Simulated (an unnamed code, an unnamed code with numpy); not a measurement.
# BN: photoexcited carriers and the lattice, part 3 of 3

Aim: how do the phonons, stress and gap of BN respond when electrons are lifted over the gap? The cell was relaxed beforehand at this level; its volume lies 7.3 % under that of the starting entry.

unnamed code; DFT LDA, scalar-relativistic, plane waves, PAW.

So far, highest frequency (cm⁻¹): step 4 (phonons, excited electrons 0 e/cell) 1610. The relaxed cell has a, b, c = 2.490, 6.555, 4.307 Å (conventional setting).

## Step 8: Phonons, excited electrons 0.08 e/cell

input.yaml reads:

```yaml
crystal:
  lattice:
    - [0.0, 3.2774351284, 2.1533154917]
    - [1.2451253328, 0.0, 2.1533154917]
    - [1.2451253328, 3.2774351284, 0.0]
  atoms:
    - { symbol: B, position: [0.0001256928, 0.0001256928, 0.9998743072] }
    - { symbol: "N", position: [0.6665743072, 0.6665743072, 0.3334256928] }
kpoints:
  mp_grid: { grid: [16, 16, 16] }
hamiltonian:
  xc: lda
scf:
  occupations: { method: fermi_dirac, width: 0.05, conduction_electrons: 0.08 }
  n_extra_bands: 8
output:
  eigenvalues: true
phonons:
  method: fd
  supercell: [2, 2, 2]
  temperatures: { t_max: 1000, t_step: 50 }
  qpath:
    path:
      - [[0.0, 0.0, 0.0], [0.5, 0.0, 0.5], [1.0, 0.5, 0.5], [0.5, 0.5, 0.0], [0.0, 0.0, 0.0], [0.0, 0.36967193, 0.36967193]]
      - [[1.0, 0.63032807, 0.63032807], [1.0, 0.5, 0.5]]
      - [[0.5, 0.0, 0.5], [0.5, 0.29750672, 0.79750672]]
      - [[0.5, 0.70249328, 0.20249328], [0.5, 0.5, 0.0]]
    npoints: 10
```

On the command line:

```
$ dft run input.yaml --threads 4 --pin off --max-ram 8192MiB --backend cpu --events-out ev --progress --plain --runs-dir out
```

Numbers of over 12 decimals in the logs are rounded to 6 here.

Output:

```text
[...]
Crystal: 2 atoms, lattice volume = 17.575 Å³
Basis set: ecut = 420 eV, 333 PW (Γ)
Bands: 13, of which v1, the nominal top of the filled ones, is band 4 counted from 1 (3 counted from 0)
Symmetry: 4 space group operations
k-points: 621 of 4096 (time reversal used)
[...]
k-point 2: bands = [-12.7751, -12.4735, -10.5805, -10.5033, -9.9245, -9.8701, -9.8247, -9.7513, ... 96 higher]
  k-point 94: bands = [-11.9020, -11.9020, -11.6096, -11.6096, -9.9122, -9.9122, -9.9122, -9.9122, ... 96 higher]
[...]
ASR residual: 2.034e-4 → 0.000e0 eV/Å²; symmetrization residual: 1.837e-4 eV/Å²
  largest component of a force at the reference: 4.2e-1 eV/Å
  ASR residual per site (eV/Å²): 2.03e-4 2.00e-4
  Γ frequencies (cm⁻¹): 0.00 0.00 0.00 741.31 1368.08 1376.74
[...]
[key lines of the parts left out:]
SCF converged after 2 iterations
Free energy (F): -4208.018638 eV
Fermi energy:    6.782365 (holes 4.387949, electrons 9.176781) eV
```

Elapsed: 3.8 min, on 4 threads of Arm Neoverse V1, shared host; peak memory 3.5 GiB.

No LO-TO term. The phonon branches at the labelled points (cm⁻¹):

```
     point  branch 1  branch 2  branch 3  branch 4  branch 5  branch 6
         Γ         0         0         0       741      1368      1377
   halfway       -69       -48        98       745      1367      1382
         Y       -68        57        79       749      1365      1387
   halfway       151       368       639       733      1348      1370
         T       323       438       548      1150      1279      1298
   halfway       331       498       548      1146      1284      1296
         Z       326       546       558      1143      1290      1295
   halfway       203       371       666       730      1341      1374
         Γ         0         0         0       741      1368      1377
   halfway       226       512       624       842      1321      1347
        Σ0       353       437       805      1078      1186      1341
jump to U0       353       437       805      1078      1186      1341
   halfway       338       432       641      1127      1241      1323
         T       323       438       548      1150      1279      1298
 jump to Y       -68        57        79       749      1365      1387
   halfway       233       415       675       711      1331      1374
        C0       341       564       805      1062      1191      1336
jump to A0       341       564       805      1062      1191      1336
   halfway       336       553       736      1094      1216      1336
         Z       326       546       558      1143      1290      1295
```

The phonon branches as a text plot (rows in cm⁻¹; labels by their first letter):

```
   1358 |************        ********************  ************
   1297 |           ***********          **      **    ***     **
   1236 |                                  *    **        *   **
   1175 |             ****                  ****  *        ***
   1114 |            *    ***                  ***            ***
   1054 |                    *              ***           ****
    993 |                                  *             *
    932 |           *         *           *             *
    871 |          *           *         *                  *
    810 |                                   ***        *   * *
    749 |*******  *             * *****        *   ***    *
    689 |       **              **     **  *    *     *  *    *
    628 |        **           ** *       **            ***     *
    567 |          ***********         *  **     **   * * *******
    506 |           *    **  **          *  *          *
    445 |       *  * ****      *             ******  *
    384 |         *             *     * *
    324 |        *   *********   **    *    ******* * * *********
    263 |                     **          **         * *
    202 |      **  **           *    ** **          * *
    141 |        **              ***   *           ***
     80 | *******                 ** **            *
     19 |*     *                   **
    -41 |******
         Γ    Y       T     Z       Γ        Σ|U T|Y      C|A   Z
```

For the highest frequency, step 4 gave 1610 cm⁻¹; this run, with excited electrons 0.08 e/cell, gives 1387 cm⁻¹ (-14 %).

## Step 9: Self-consistent run, excited carriers

input.yaml, the sections that differ from step 8:

```yaml
scf:
  occupations: { method: fermi_dirac, width: 0.05, conduction_electrons: 0.2 }
  n_extra_bands: 8
output:
  forces: true
  stress: true
  eigenvalues: true
  populations: true
# crystal, kpoints, hamiltonian: as in step 8
# phonons: removed
```

Output:

```text
[...]
Crystal: 2 atoms, lattice volume = 17.575 Å³
Basis set: ecut = 420 eV, 333 PW (Γ)
Bands: 13, of which v1, the nominal top of the filled ones, is band 4 counted from 1 (3 counted from 0)
Symmetry: 4 space group operations
[...]
k-points: 621 of 4096 (time reversal used)
[...]
k-point 1: bands = [-13.1276, 0.4265, 2.8598, 3.0358, 9.8608, 16.3462, 16.6884, 17.4808, ... 5 higher]
  k-point 2: bands = [-12.8901, 0.6238, 2.0125, 2.6388, 10.3765, 16.2437, 16.6863, 17.6360, ... 5 higher]
  k-point 620: bands = [-10.0072, -4.4731, 0.3662, 4.1718, 10.8885, 14.2665, 16.8547, 18.7643, ... 5 higher]
--- Löwdin populations: 2 sites ---
  site symbol       q [e]
     0      B      2.7217
     1      N      5.2172
  spilling = 0.007633 (of n_electrons = 8.000000)
[key lines of the parts left out:]
SCF converged after 7 iterations
Free energy (F): -525.378515 eV
Fermi energy:    6.688133 (holes 3.918578, electrons 9.457688) eV
P = ⅓ Tr σ = 3.8815 GPa (38.815 kbar)
```

It took 5.6 s on 4 threads; peak memory 0.44 GiB; 22 s of CPU time.

## Step 10: Phonons, excited electrons 0.2 e/cell

input.yaml, the sections that differ from step 9:

```yaml
output:
  eigenvalues: true
phonons:
  method: fd
  supercell: [2, 2, 2]
  temperatures: { t_max: 1000, t_step: 50 }
  qpath:
    path:
      - [[0.0, 0.0, 0.0], [0.5, 0.0, 0.5], [1.0, 0.5, 0.5], [0.5, 0.5, 0.0], [0.0, 0.0, 0.0], [0.0, 0.36967193, 0.36967193]]
      - [[1.0, 0.63032807, 0.63032807], [1.0, 0.5, 0.5]]
      - [[0.5, 0.0, 0.5], [0.5, 0.29750672, 0.79750672]]
      - [[0.5, 0.70249328, 0.20249328], [0.5, 0.5, 0.0]]
    npoints: 10
# crystal, kpoints, hamiltonian, scf: as in step 9
```

Output:

```text
[...]
Crystal: 2 atoms, lattice volume = 17.575 Å³
Basis set: ecut = 420 eV, 333 PW (Γ)
Bands: 13, of which v1, the nominal top of the filled ones, is band 4 counted from 1 (3 counted from 0)
Symmetry: 4 space group operations
k-points: 621 of 4096 (time reversal used)
[...]
k-point 2: bands = [-12.8901, -12.5931, -10.7139, -10.6382, -10.0675, -10.0134, -9.9691, -9.8972, ... 96 higher]
  k-point 94: bands = [-12.0225, -12.0225, -11.7349, -11.7349, -10.0539, -10.0539, -10.0539, -10.0539, ... 96 higher]
[...]
ASR residual: 3.395e-4 → 0.000e0 eV/Å²; symmetrization residual: 1.933e-4 eV/Å²
  largest component of a force at the reference: 4.3e-1 eV/Å
  ASR residual per site (eV/Å²): 1.45e-4 3.40e-4
  Γ frequencies (cm⁻¹): 0.00 0.00 0.00 680.69 1174.13 1325.12
[...]
[key lines of the parts left out:]
SCF converged after 2 iterations
Free energy (F): -4203.028119 eV
Fermi energy:    6.688129 (holes 3.918571, electrons 9.457688) eV
```

The job ended after 3.9 min (4 threads; peak memory 3.5 GiB; 16 min of CPU time).

No LO-TO term. Phonon branches along the path, in cm⁻¹:

```
     point  branch 1  branch 2  branch 3  branch 4  branch 5  branch 6
         Γ         0         0         0       681      1174      1325
   halfway      -130      -118       128       672      1174      1300
         Y      -168       -84        83       662      1174      1274
   halfway      -149       347       534       697      1236      1293
         T      -200       367       524      1127      1191      1292
   halfway       232       405       524      1119      1193      1291
         Z       315       494       524      1110      1195      1289
   halfway       194       367       605       678      1234      1322
         Γ         0         0         0       681      1174      1325
   halfway        98       495       508       825      1253      1309
        Σ0      -140       345       796      1056      1149      1312
jump to U0      -140       345       796      1056      1149      1312
   halfway      -188       360       625      1105      1177      1301
         T      -200       367       524      1127      1191      1292
 jump to Y      -168       -84        83       662      1174      1274
   halfway       181       396       562       678      1245      1272
        C0       361       390       778      1033      1161      1297
jump to A0       361       390       778      1033      1161      1297
   halfway       320       462       724      1063      1161      1303
         Z       315       494       524      1110      1195      1289
```

The phonon branches as a text plot (rows in cm⁻¹; labels by their first letter):

```
   1297 |********************************************************
   1233 |        *** *       * ***     *****         *****
   1169 |********     *******     *****     *********     ** ****
   1106 |            ********                   ***         * ***
   1042 |                                   ****           ***
    978 |                    *             *             **
    915 |           *         *           *
    851 |                                *   *          *   *
    787 |          *           *            * **       *   * *
    724 |         *                     *  *              *
    660 |*******                *******         *  **    *    *
    596 |       **             **      *  *          **        *
    533 |         *  **********  *     ***       **   ***       *
    469 |       *  **     *****          **            ***   ****
    405 |          * *  **     *        *  *         *    ***
    342 |         *   **   **   *     *     *******   *   *******
    278 |        *        *  **  **    *            *   **
    214 |                *     **    **              * *
    151 |  **  **                ***                * *
     87 |**  **                   ** * ******      * *
     23 |               *          ****
    -40 |*                                         **
   -104 | ********                           *     *
   -168 |    ***  ******                      *****
         Γ    Y       T     Z       Γ        Σ|U T|Y      C|A   Z
```

The highest branch reaches 1329 cm⁻¹ on this path, between Z and Γ. A branch goes imaginary (drawn negative), down to -200 cm⁻¹ at T, so this structure is not a minimum of the harmonic energy.

## Step 11: The series

This step: DFT LDA, scalar-relativistic, plane waves, PAW (unnamed code with numpy post-processing).

At the cell of the ground state; adiabatic phonons, no LO-TO term. Series, by row:

```
x electrons a cell held in the conduction bands (e/cell)  carriers (cm^-3)  pressure change (GPa)  gap between the band sets (eV)  Fermi level - valence top (eV)  largest force component (eV/Å)  highest Γ mode (cm⁻¹)  lowest optical Γ mode (cm⁻¹)  lowest mode off Γ (cm⁻¹)
                                                       0                 0                 -0.001                           3.286                               -                         1.00e-4                   1388                         762.9                     -40.1
                                                    0.02           1.14e21                  0.129                           3.322                               -                          0.1482                   1392                         757.8                      37.7
                                                    0.08           4.55e21                  1.131                           3.432                               -                          0.4247                   1377                         741.3                     -68.3
                                                     0.2           1.14e22                  3.883                           3.643                               -                          0.4341                   1325                         680.7                    -199.5
```

The frequency by x electrons a cell held in the conduction bands:

```
x electrons a cell held in the conduction bands (e/cell)  highest Γ mode (cm⁻¹)  lowest optical Γ mode (cm⁻¹)  lowest mode off Γ (cm⁻¹)
                                                  0.0000                   1388                           763                     -40.1
                                                  0.0200                   1392                           758                      37.7
                                                  0.0800                   1377                           741                     -68.3
                                                  0.2000                   1325                           681                      -200
```

## Step 12: Results

```yaml
x_electrons_a_cell_held_in_the_conduction_bands_e_cell_first_and_last: 0 and 0.2
carriers_cm_minus_3_first_and_last: 0 and 1.14e22
pressure_change_gpa_first_and_last: -0.001 and 3.883
gap_between_the_band_sets_ev_first_and_last: 3.286 and 3.643
largest_force_component_ev_a_first_and_last: 1.00e-4 and 0.4341
highest_gamma_mode_cm_minus1_first_and_last: 1388 and 1325
lowest_optical_gamma_mode_cm_minus1_first_and_last: 762.9 and 680.7
lowest_mode_off_gamma_cm_minus1_first_and_last: -40.1 and -199.5
```

**Reading.** With 0.2 excited electrons a cell the highest zone-centre frequency falls by 4.5 %. The highest zone-centre frequency goes from 1388 to 1325 cm⁻¹ at the last point. At the last point the carriers raise the mean pressure on the clamped cell by 3.9 GPa. Frequencies are ranked by size, not followed by pattern, so where modes cross a single mode can soften far more than these figures show. The ions stay at their ground-state places. The gap column is the Kohn–Sham value and leaves out the change in screened exchange among the carriers. Electrons and holes keep separate Fermi levels, as after a light pulse and before recombination.

[Launcher and loader lines and one remark on files are left out of these logs.]

[Logs are printed without paths, hosts, clocks, repeated set-up lines and the standing remarks that a program may print on its own settings, such as how far it seeks lower states.]

[Hosts, paths, dates, database ids (printed as entryN), source tags and the programs' standing remarks are cut or masked in the printed files.]
